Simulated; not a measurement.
# B (R-3m): H_i (antibonding, by B), q = +1

One charge state (+1) of a hydrogen interstitial in B (R-3m), run in a cell of 96 host atoms with 1 H put in.

Main program and level: unnamed code; plane-wave PAW DFT, PBEsol; relaxation and single points of a defect supercell at fixed charge in a uniform background.

## (1) The structure

The cell holds 97 atoms: 96 B and 1 H. Cell: a = 10.057 Å, b = 10.057 Å, c = 10.057 Å, α = 58.0°, β = 58.0°, γ = 58.0°. It derives from B (space group R-3m). Nearest the centre at fractional (0.809, 0.544, 0.249): H97 at 0.00 Å, B81 at 1.16 Å, B54 at 1.49 Å, B80 at 1.59 Å, B60 at 1.63 Å, B58 at 1.96 Å, B52 at 2.01 Å, B26 at 2.27 Å. The cell carries charge +1.

The host's dielectric constants go in as inputs: (10.40, 10.40, 7.74) for the electrons alone, (10.58, 10.58, 7.78) with the ions, from a response run on this crystal (DFPT, PBEsol) at that run's own cell.

The cell's shortest repeat is 9.8 Å.

## (2) Relaxing the atoms, PBEsol

Each atom starts 0.05 Å or so off its site in a random direction. Forces are taken at one point at (¼, ¼, ¼). The cell holds 1 electron fewer than the neutral one, with a uniform background that keeps it neutral on the whole.

qp1.relax/input.yaml reads:

```yaml
crystal:
  lattice:
    - [4.87628785, 2.8153261, 8.33286617]
    - [-4.87628785, 2.8153261, 8.33286617]
    - [0.0, -5.63065221, 8.33286617]
  atoms:
    - { symbol: B, position: [0.00530857, 0.32691151, 0.00530857] }
    - { symbol: B, position: [0.00530857, 0.00530857, 0.32691151] }
[... 3 atom lines left out ...]
    - { symbol: B, position: [0.49469143, 0.49469143, 0.17308849] }
    - { symbol: B, position: [0.11079417, 0.31490406, 0.11079417] }
    - { symbol: B, position: [0.11079417, 0.11079417, 0.31490406] }
[... 1 atom line left out ...]
    - { symbol: B, position: [0.18509594, 0.38920583, 0.38920583] }
[... 2 atom lines left out ...]
    - { symbol: B, position: [0.00530857, 0.32691151, 0.50530857] }
[... 2 atom lines left out ...]
    - { symbol: B, position: [0.17308849, 0.49469143, 0.99469143] }
[... 1 atom line left out ...]
    - { symbol: B, position: [0.49469143, 0.49469143, 0.67308849] }
[... 3 atom lines left out ...]
    - { symbol: B, position: [0.18509594, 0.38920583, 0.88920583] }
[... 2 atom lines left out ...]
    - { symbol: B, position: [0.00530857, 0.82691151, 0.00530857] }
    - { symbol: B, position: [0.00530857, 0.50530857, 0.32691151] }
[... 2 atom lines left out ...]
    - { symbol: B, position: [0.49469143, 0.67308849, 0.49469143] }
    - { symbol: B, position: [0.49469143, 0.99469143, 0.17308849] }
[... 1 atom line left out ...]
    - { symbol: B, position: [0.11079417, 0.61079417, 0.31490406] }
[... 2 atom lines left out ...]
    - { symbol: B, position: [0.38920583, 0.68509594, 0.38920583] }
    - { symbol: B, position: [0.38920583, 0.88920583, 0.18509594] }
[... 1 atom line left out ...]
    - { symbol: B, position: [0.00530857, 0.50530857, 0.82691151] }
[... 5 atom lines left out ...]
    - { symbol: B, position: [0.11079417, 0.61079417, 0.81490406] }
[... 6 atom lines left out ...]
    - { symbol: B, position: [0.82691151, 0.00530857, 0.00530857] }
    - { symbol: B, position: [0.67308849, 0.49469143, 0.49469143] }
    - { symbol: B, position: [0.99469143, 0.17308849, 0.49469143] }
    - { symbol: B, position: [0.99469143, 0.49469143, 0.17308849] }
[... 3 atom lines left out ...]
    - { symbol: B, position: [0.68509594, 0.38920583, 0.38920583] }
    - { symbol: B, position: [0.88920583, 0.18509594, 0.38920583] }
    - { symbol: B, position: [0.88920583, 0.38920583, 0.18509594] }
    - { symbol: B, position: [0.50530857, 0.32691151, 0.50530857] }
[... 2 atom lines left out ...]
    - { symbol: B, position: [0.67308849, 0.49469143, 0.99469143] }
[... 2 atom lines left out ...]
    - { symbol: B, position: [0.61079417, 0.31490406, 0.61079417] }
[... 1 atom line left out ...]
    - { symbol: B, position: [0.81490406, 0.11079417, 0.61079417] }
[... 3 atom lines left out ...]
    - { symbol: B, position: [0.50530857, 0.82691151, 0.00530857] }
    - { symbol: B, position: [0.50530857, 0.50530857, 0.32691151] }
    - { symbol: B, position: [0.82691151, 0.50530857, 0.00530857] }
[... 3 atom lines left out ...]
    - { symbol: B, position: [0.61079417, 0.81490406, 0.11079417] }
    - { symbol: B, position: [0.61079417, 0.61079417, 0.31490406] }
    - { symbol: B, position: [0.81490406, 0.61079417, 0.11079417] }
    - { symbol: B, position: [0.68509594, 0.88920583, 0.38920583] }
    - { symbol: B, position: [0.88920583, 0.68509594, 0.38920583] }
    - { symbol: B, position: [0.88920583, 0.88920583, 0.18509594] }
    - { symbol: B, position: [0.50530857, 0.82691151, 0.50530857] }
[... 1 atom line left out ...]
    - { symbol: B, position: [0.82691151, 0.50530857, 0.50530857] }
    - { symbol: B, position: [0.67308849, 0.99469143, 0.99469143] }
    - { symbol: B, position: [0.99469143, 0.67308849, 0.99469143] }
[... 4 atom lines left out ...]
    - { symbol: B, position: [0.68509594, 0.88920583, 0.88920583] }
    - { symbol: B, position: [0.88920583, 0.68509594, 0.88920583] }
[... 1 atom line left out ...]
    - { symbol: H, position: [0.809338, 0.54359, 0.249125] }
  host:
    repeats: [2, 2, 2]
    atoms:
      - { symbol: B, position: [0.01061714, 0.65382302, 0.01061714] }
      - { symbol: B, position: [0.01061714, 0.01061714, 0.65382302] }
      # ... 10 more atoms of the perfect host
total_charge: 1
basis:
  ecutwfc: 420
  xc_grid: 2
hamiltonian:
  xc: pbesol
  pseudopotentials: { kind: paw, paw: { folder: soft_1 }, xc_functional: pbe }
kpoints:
  mp_grid: { grid: [1, 1, 1], shift: [0.25, 0.25, 0.25] }
scf:
  occupations: { method: fixed }
  max_iter: 60
output:
  forces: true
  charged_corrections:
    epsilon: [10.4, 10.4, 7.74]
    static_epsilon: [10.58, 10.58, 7.78]
    defect_position: [0.809338, 0.54359, 0.249125]
relax:
  f_tol: 0.02
  max_steps: 80
  random_displacement: { amplitude: 0.05, seed: 1723 }
checkpoint:
  write: "../qp1.relax.run"
  compress: false
  write_wavefunctions: true
  write_every: 100000
```

The run is started by

```console
$ dft run input.yaml --threads 4 --pin off --max-ram 7536MiB --backend cpu --events-out ev --progress --plain --runs-dir out
```

Numbers of over 12 decimals in the logs are rounded to 6 here.

Log:

```text
[... repeated set-up lines and file paths are left out, and long positions are rounded to six places ...]
Engine: dft, aarch64-unknown-linux-gnu
Pseudopotentials: kind: paw
Pseudopotential: B, paw, valence charge 3, recommended cutoff 420 eV (normal), soft_1/B.paw
Pseudopotential: H, paw, valence charge 1, recommended cutoff 420 eV (normal), soft_1/H.paw
Functional definition: PBEsol
  exchange = pbesol_x
  correlation = pbesol_c
Crystal: 97 atoms, lattice volume = 686.379 Å³
Basis set: ecut = 420 eV, 13449 PW (Γ), exchange–correlation on 144×144×144 points (8 copies of the dense FFT grid, shifted against one another)
Bands: 241, of which v1, the nominal top of the filled ones, is band 144 counted from 1 (143 counted from 0)
Symmetry: 1 space group operations
k-points: 1
Non-local potential: B, projectors of the file, l = 0: 2, l = 1: 2, l = 2: 1
Non-local potential: H, projectors of the file, l = 0: 2, l = 1: 1
PAW form: soft (Blöchl's): semilocal exchange-correlation on the pseudo side does not see the compensation charge
PAW frozen core: B, regenerated for the run's functional, and the local potential with it (the file was generated under x = pbe(κ = 0.804, μ = 0.219515), c = pbe(β = 0.066725))
PAW one-centre angular grid: B, 110 points (default); XC on 64 Gauss nodes
PAW one-centre angular grid: H, 110 points (default); XC on 64 Gauss nodes
Initial density: superposition of atomic densities (chi_scale 0.1, normalization cell, long waves kept (reshape's long-wave potential 0.02 eV rms))
Initial wavefunctions: pseudopotential atomic-orbital guess
Functional: x = pbesol(κ = 0.804, μ = 0.123457), c = pbesol(β = 0.046)
SCF iter   1: F=—  HF=-14711.125188 eV  |F-HF|=—  |Δ(HF+E_count)|=         —  Δρ=9.65e-2  dr2=9.89e1  ethr=3.10e-3  ⟨swp⟩=4.0  Hψ=991  notcnv=0  defer=93
preconditioner: auto → Resta (q_TF=auto, 2.361 Å⁻¹)  ε∞=4.4  [insulator: Δε(μ)=1.377 eV  Ē_g=12.973 eV  n_scr=168 (ndim 8)  ℏωp=24.1 eV  f_vac=0.000  ε∞_Penn≈4.4]
SCF iter   2: F=—  HF=-14684.185912 eV  |F-HF|=—  |Δ(HF+E_count)|=    2.69e1  Δρ=4.95e-2  dr2=2.40e1  ethr=3.10e-3  ⟨swp⟩=3.0  Hψ=391  notcnv=0  defer=93
SCF iter   3: F=—  HF=-14675.286920 eV  |F-HF|=—  |Δ(HF+E_count)|=    8.90e0  Δρ=6.70e-3  dr2=4.45e-1  ethr=3.10e-3  ⟨swp⟩=3.0  Hψ=305  notcnv=0  defer=90
SCF iter   4: F=—  HF=-14675.222220 eV  |F-HF|=—  |Δ(HF+E_count)|=   6.47e-2  Δρ=1.73e-3  dr2=3.89e-2  ethr=1.55e-4  ⟨swp⟩=2.0  Hψ=352  notcnv=0  defer=95
SCF iter   5: F=—  HF=-14675.232276 eV  |F-HF|=—  |Δ(HF+E_count)|=   1.01e-2  Δρ=6.59e-4  dr2=1.27e-2  ethr=1.35e-5  ⟨swp⟩=3.0  Hψ=285  notcnv=0  defer=95
SCF iter   6: F=—  HF=-14675.232172 eV  |F-HF|=—  |Δ(HF+E_count)|=   1.04e-4  Δρ=2.10e-4  dr2=5.76e-4  ethr=4.41e-6  ⟨swp⟩=2.0  Hψ=254  notcnv=0  defer=95
SCF iter   7: F=—  HF=-14675.232703 eV  |F-HF|=—  |Δ(HF+E_count)|=   5.31e-4  Δρ=5.14e-5  dr2=3.53e-5  ethr=2.00e-7  ⟨swp⟩=2.0  Hψ=376  notcnv=0  defer=90
SCF iter   8: F=-14675.232716 eV  HF=-14675.232719 eV  |F-HF|=2.90e-6  |Δ(HF+E_count)|=   1.65e-5  Δρ=1.63e-5  dr2=4.89e-6  ethr=3.47e-9  ⟨swp⟩=4.0  Hψ=663  notcnv=0
SCF 1 converged in 8 iterations: F = -14675.232716 eV  dr2 = 4.89e-6
  greatest PAW one-centre occupation: 0.558 electrons in one spin orbital (limit 2), on the B atom at site 0 (counted from 0), in its partial waves of l = 0
relax step   1: F+E_penalty+E_count = -14675.23271648 eV  Δ(F+E_penalty+E_count) = +0.000e0 eV  max|allowed force component| = 3.504e0 eV/Å  Δτ_max = 0.0000 Å  (8 SCF iters, dr2 threshold 1.00e-5 eV, accepted)
[... the SCF cycles and remarks between the steps are left out from here to the last step ...]
relax step   2: F+E_penalty+E_count = -14677.48086056 eV  Δ(F+E_penalty+E_count) = -2.248e0 eV  max|allowed force component| = 1.646e0 eV/Å  Δτ_max = 0.0847 Å  (5 SCF iters, dr2 threshold 1.00e-4 eV, accepted)
relax step   3: F+E_penalty+E_count = -14678.52771440 eV  Δ(F+E_penalty+E_count) = -1.047e0 eV  max|allowed force component| = 8.246e-1 eV/Å  Δτ_max = 0.1605 Å  (5 SCF iters, dr2 threshold 1.00e-4 eV, accepted)
relax step   4: F+E_penalty+E_count = -14678.68924791 eV  Δ(F+E_penalty+E_count) = -1.615e-1 eV  max|allowed force component| = 6.978e-1 eV/Å  Δτ_max = 0.2000 Å  (4 SCF iters, dr2 threshold 1.00e-4 eV, accepted)
relax step   5: F+E_penalty+E_count = -14678.83881946 eV  Δ(F+E_penalty+E_count) = -1.496e-1 eV  max|allowed force component| = 6.290e-1 eV/Å  Δτ_max = 0.1957 Å  (4 SCF iters, dr2 threshold 1.00e-4 eV, accepted)
relax step   6: F+E_penalty+E_count = -14678.98603376 eV  Δ(F+E_penalty+E_count) = -1.472e-1 eV  max|allowed force component| = 6.740e-1 eV/Å  Δτ_max = 0.1931 Å  (4 SCF iters, dr2 threshold 1.00e-4 eV, accepted)
relax step   7: F+E_penalty+E_count = -14679.19297855 eV  Δ(F+E_penalty+E_count) = -2.069e-1 eV  max|allowed force component| = 7.577e-1 eV/Å  Δτ_max = 0.1950 Å  (5 SCF iters, dr2 threshold 1.00e-4 eV, accepted)
relax step   8: F+E_penalty+E_count = -14679.37031381 eV  Δ(F+E_penalty+E_count) = -1.773e-1 eV  max|allowed force component| = 8.469e-1 eV/Å  Δτ_max = 0.1950 Å  (5 SCF iters, dr2 threshold 1.00e-4 eV, accepted)
relax step   9: F+E_penalty+E_count = -14679.43043567 eV  Δ(F+E_penalty+E_count) = -6.012e-2 eV  max|allowed force component| = 5.933e-1 eV/Å  Δτ_max = 0.1182 Å  (5 SCF iters, dr2 threshold 1.00e-4 eV, accepted)
relax step  10: F+E_penalty+E_count = -14679.43190952 eV  Δ(F+E_penalty+E_count) = -1.474e-3 eV  max|allowed force component| = 5.259e-1 eV/Å  Δτ_max = 0.0675 Å  (4 SCF iters, dr2 threshold 1.00e-4 eV, accepted)
relax step  11: F+E_penalty+E_count = -14679.44574525 eV  Δ(F+E_penalty+E_count) = -1.384e-2 eV  max|allowed force component| = 1.190e-1 eV/Å  Δτ_max = 0.0993 Å  (4 SCF iters, dr2 threshold 1.00e-4 eV, accepted)
relax step  12: F+E_penalty+E_count = -14679.45126094 eV  Δ(F+E_penalty+E_count) = -5.516e-3 eV  max|allowed force component| = 4.060e-2 eV/Å  Δτ_max = 0.0538 Å  (5 SCF iters, dr2 threshold 8.86e-7 eV, accepted)
SCF iter   1: F=—  HF=-14679.452211 eV  |F-HF|=—  |Δ(HF+E_count)|=         —  Δρ=4.60e-4  dr2=1.37e-3  ethr=3.28e-6  ⟨swp⟩=4.0  Hψ=449  notcnv=0  defer=95
SCF iter   2: F=—  HF=-14679.451879 eV  |F-HF|=—  |Δ(HF+E_count)|=   3.32e-4  Δρ=2.22e-4  dr2=2.46e-4  ethr=4.75e-7  ⟨swp⟩=1.0  Hψ=249  notcnv=0  defer=90
SCF iter   3: F=—  HF=-14679.451801 eV  |F-HF|=—  |Δ(HF+E_count)|=   7.77e-5  Δρ=3.36e-5  dr2=5.46e-6  ethr=8.55e-8  ⟨swp⟩=2.0  Hψ=261  notcnv=0  defer=90
SCF iter   4: F=—  HF=-14679.451987 eV  |F-HF|=—  |Δ(HF+E_count)|=   1.86e-4  Δρ=4.94e-6  dr2=3.20e-7  ethr=1.90e-9  ⟨swp⟩=2.0  Hψ=287  notcnv=0  defer=90
SCF iter   5: F=-14679.451987 eV  HF=-14679.451987 eV  |F-HF|=1.68e-9  |Δ(HF+E_count)|=   1.90e-8  Δρ=1.81e-6  dr2=2.43e-8  ethr=3.47e-11  ⟨swp⟩=4.0  Hψ=675  notcnv=0
SCF 13 converged in 5 iterations: F = -14679.451987 eV  dr2 = 2.43e-8
relax step  13: F+E_penalty+E_count = -14679.45198702 eV  Δ(F+E_penalty+E_count) = -7.261e-4 eV  max|allowed force component| = 1.459e-2 eV/Å  Δτ_max = 0.0071 Å  (5 SCF iters, accepted)
NSCF: frozen V_eff on 1 k-points
the band table was solved once a step of the walk had ended and its energy, with any forces and stress, was formed, with the checks that follow a solve (1264 applications of the Hamiltonian). They found nothing against the state; [...]
SCF converged after 5 iterations
Free energy (F): -14679.451987 eV
Harris-Foulkes:  -14679.451987 eV  (|F-HF|=1.68e-9)
Internal energy: -14679.451987 eV  (E = F + TS)
E sigma→0 (E₀):  -14679.451987 eV
Fermi energy:    9.163505 eV
--- Per-component energies (eV) ---
  E_band       = 757.793649
  E_kinetic    = 4841.021363
  E_local      = -2612.304893  (includes V_loc(G=0)·N_el)
  E_nonlocal   = 751.481447
  E_hartree    = 880.896533
  E_xc         = -3158.370571
  E_vxc        = -3732.077974  (∫ρ·V_xc dr)
  E_paw        = -7205.114384  (= ΣΔE_a)
  E_vpaw       = -252.118973  (= ΣTr[D̂ρ^β])
  E_aug_tail   = -0.000324  (compensation charges beyond the density's cutoff)
  E_ewald      = -8178.473405
  E_core_change = 1.412247  (= ΣΔE_core)
  E_smearing   = -0.000000  (= −TS)
  E_closure    = 0.000000  (closes the sum)
  E_deformation_potential = 19.047968  (in the stress; not in F)
  Σ components = -14679.451987   (vs F -14679.451987, Δ=0.00e0)
--- Forces (eV/Å), atoms counted from 1 ---
  atom   1  B     -0.00098780     0.00738515     0.00507453
  atom   2  B     -0.00364331     0.00042793    -0.00250877
  [... 23 atoms left out ...]
  atom  26  B     -0.00232605    -0.00281190     0.00650098
  [... 25 atoms left out ...]
  atom  52  B      0.00319191     0.00670345     0.00396844
  [... 1 atom left out ...]
  atom  54  B      0.00809077    -0.00463480     0.00667980
  [... 3 atoms left out ...]
  atom  58  B      0.00031034    -0.00544979     0.00145623
  [... 1 atom left out ...]
  atom  60  B     -0.00394928    -0.00059204    -0.00139046
  [... 19 atoms left out ...]
  atom  80  B     -0.00888580     0.00346075     0.01038899
  atom  81  B      0.00685867     0.01225362    -0.00509833
  [... 5 atoms left out ...]
  atom  87  B      0.00285617    -0.00683409    -0.00200678
  [... 1 atom left out ...]
  atom  89  B     -0.01115469    -0.00831980     0.00922144
  [... 7 atoms left out ...]
  atom  97  H      0.00231553     0.00479845    -0.00107691
  max |Σ_I F_I| component: 2.24e-5 eV/Å
--- Charged-cell corrections in eV (Makov–Payne, q = +1.000 e, ε = [10.580, 10.580, 7.780]) ---
  F (periodic)     = -14679.451987  (uncorrected; the corrections below are reported, never added to it)
  E_corr1          = +0.245165  (monopole, q²α_M/2ε̄L, of the cell on which ε is isotropic)
  F Makov-Payne    = -14679.206822  (F + E_corr1; no measured alignment; for a localised charge, not one spread in a band: unchecked)
  no potential alignment in this run, which stands beside a crystal: run the host's input off dft write-host-input, and read the two finished runs by dft place-levels (neither reads a slab, a wire or a sheet, whose cell leaves a vacuum)
--- Band table (eV) ---
  k-point 0: bands = ["-7.0956", "-6.6785", "-6.3275", "-6.2163", [... 233 left out ...] "18.8410", "18.8879", "18.9147", "18.9351"]
--- Relaxed structure (13 steps of the walk, 13 accepted, 0 SCFs on fresh bases) ---
  F+E_penalty+E_count = -14679.45198702 eV   max|allowed force component| = 1.459e-2 eV/Å
  atoms:
    - { symbol: B, position: [0.004739, 0.325135, 0.005710] }
    - { symbol: B, position: [0.004781, 0.004597, 0.326075] }
    [... 23 atoms left out ...]
    - { symbol: B, position: [0.004597, 0.507010, 0.334475] }
    [... 25 atoms left out ...]
    - { symbol: B, position: [0.673045, 0.494127, 0.493675] }
    [... 1 atom left out ...]
    - { symbol: B, position: [0.991362, 0.494071, 0.164602] }
    [... 3 atoms left out ...]
    - { symbol: B, position: [0.684022, 0.389213, 0.388418] }
    [... 1 atom left out ...]
    - { symbol: B, position: [0.884896, 0.388463, 0.183724] }
    [... 19 atoms left out ...]
    - { symbol: B, position: [0.608838, 0.610185, 0.315353] }
    - { symbol: B, position: [0.811227, 0.612592, 0.104600] }
    [... 5 atoms left out ...]
    - { symbol: B, position: [0.823638, 0.504075, 0.511632] }
    [... 1 atom left out ...]
    - { symbol: B, position: [0.994547, 0.674848, 0.987473] }
    [... 7 atoms left out ...]
    - { symbol: H, position: [0.908784, 0.587708, 0.250781] }
```

Elapsed: 1.7 min, on 4 threads of Arm Neoverse V1, shared host; peak memory 1.2 GiB; 6.2 min of CPU time.

(Part 1 of 2 ends here.)

[Logs are printed without paths, hosts, clocks, repeated set-up lines and the standing remarks that a program may print on its own settings, such as how far it seeks lower states.]

[Hosts, paths, dates, database ids (printed as entryN), source tags and the programs' standing remarks are cut or masked in the printed files.]

[A defect's name tells the site on which it was built; relaxed atoms can leave that site.]

[For some hosts the program warned that the k-mesh of the response run may be too coarse for force constants and the static dielectric constant; such warnings are not shown here.]
